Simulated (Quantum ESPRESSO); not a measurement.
Entries from a set of simulations; values are calculated unless marked as measured.

```
BP (F-43m): what a setting does to the phonons
1.0
    -2.24355    0.00000    2.24355
     0.00000    2.24355    2.24355
    -2.24355    2.24355    0.00000
B P
1 1
Direct
  0.00000 0.00000 0.00000
  0.25000 0.25000 0.25000
# method: DFT LDA, scalar-relativistic, plane waves, PseudoDojo norm-conserving pseudopotentials
# program: Quantum ESPRESSO 7.5
# settings of one run: cutoff 84 Ry, 12×12×12 k-mesh, fixed occupations, response threshold 1.00e-18, field response on, q point (0, 0, 0)
# notes: These are harmonic frequencies at zero temperature: anharmonic shifts and linewidths and thermal expansion are left out.
# space group after relaxation: F-43m
# volume per atom: 11.3 Å³
# gap on the k-mesh: 1.16 eV
# highest optical zone-centre mode (no LO-TO term): 821.2 cm⁻¹
# highest mode moved by the LO-TO term: 828.6 cm⁻¹
# mean high-frequency dielectric constant: 9.16
# largest Born charge in size (third of the trace): 0.645 e
# mean static dielectric constant: 9.33
# imaginary optical modes at the zone centre (no q mesh in this session): none
# shift between the two tightest values of k divisions: 0 cm⁻¹
```

Wall times in the study that this comes from, which may hold more runs than are used here (LDA, BP, 2 atoms), on shared hosts:

| program | run | k-mesh | cutoff | hardware | runs | wall time |
| --- | --- | --- | --- | --- | --- | --- |
| Quantum ESPRESSO's pw.x | SCF | 4×4×4 to 16×16×16 | 84 Ry | 8 MPI ranks of Arm Neoverse V2 | 8 | 1 to 4.6 s each |
| Quantum ESPRESSO's pw.x | cell relaxation | 10×10×10 | 101 Ry | 8 MPI ranks of Arm Neoverse V2 | 1 | 8.2 s |
| Quantum ESPRESSO's ph.x | phonons by linear response | 12×12×12 to 16×16×16 | 84 Ry | 8 MPI ranks of Arm Neoverse V2 | 4 | 25 to 49 s each |
| Quantum ESPRESSO's dynmat.x | zone-centre modes, IR and Raman | 12×12×12 | 84 Ry | 1 thread of Arm Neoverse V2 | 2 | 0.45 s each |
| Quantum ESPRESSO's ph.x | phonons by linear response (altered settings) | 4×4×4 to 10×10×10 | 84 Ry | 8 MPI ranks of Arm Neoverse V2 | 4 | 4.6 to 17 s each |

Each time is that of one step. Some steps read the files of earlier runs, which need not all be listed here.

[Host names and launcher messages were left out of these logs when they were recorded.]

[Logs are printed without paths, hosts, clocks, repeated set-up lines and the standing remarks that a program may print on its own settings, such as how far it seeks lower states.]

[Hosts, paths, dates, database ids (printed as entryN), source tags and the programs' standing remarks are cut or masked in the printed files.]
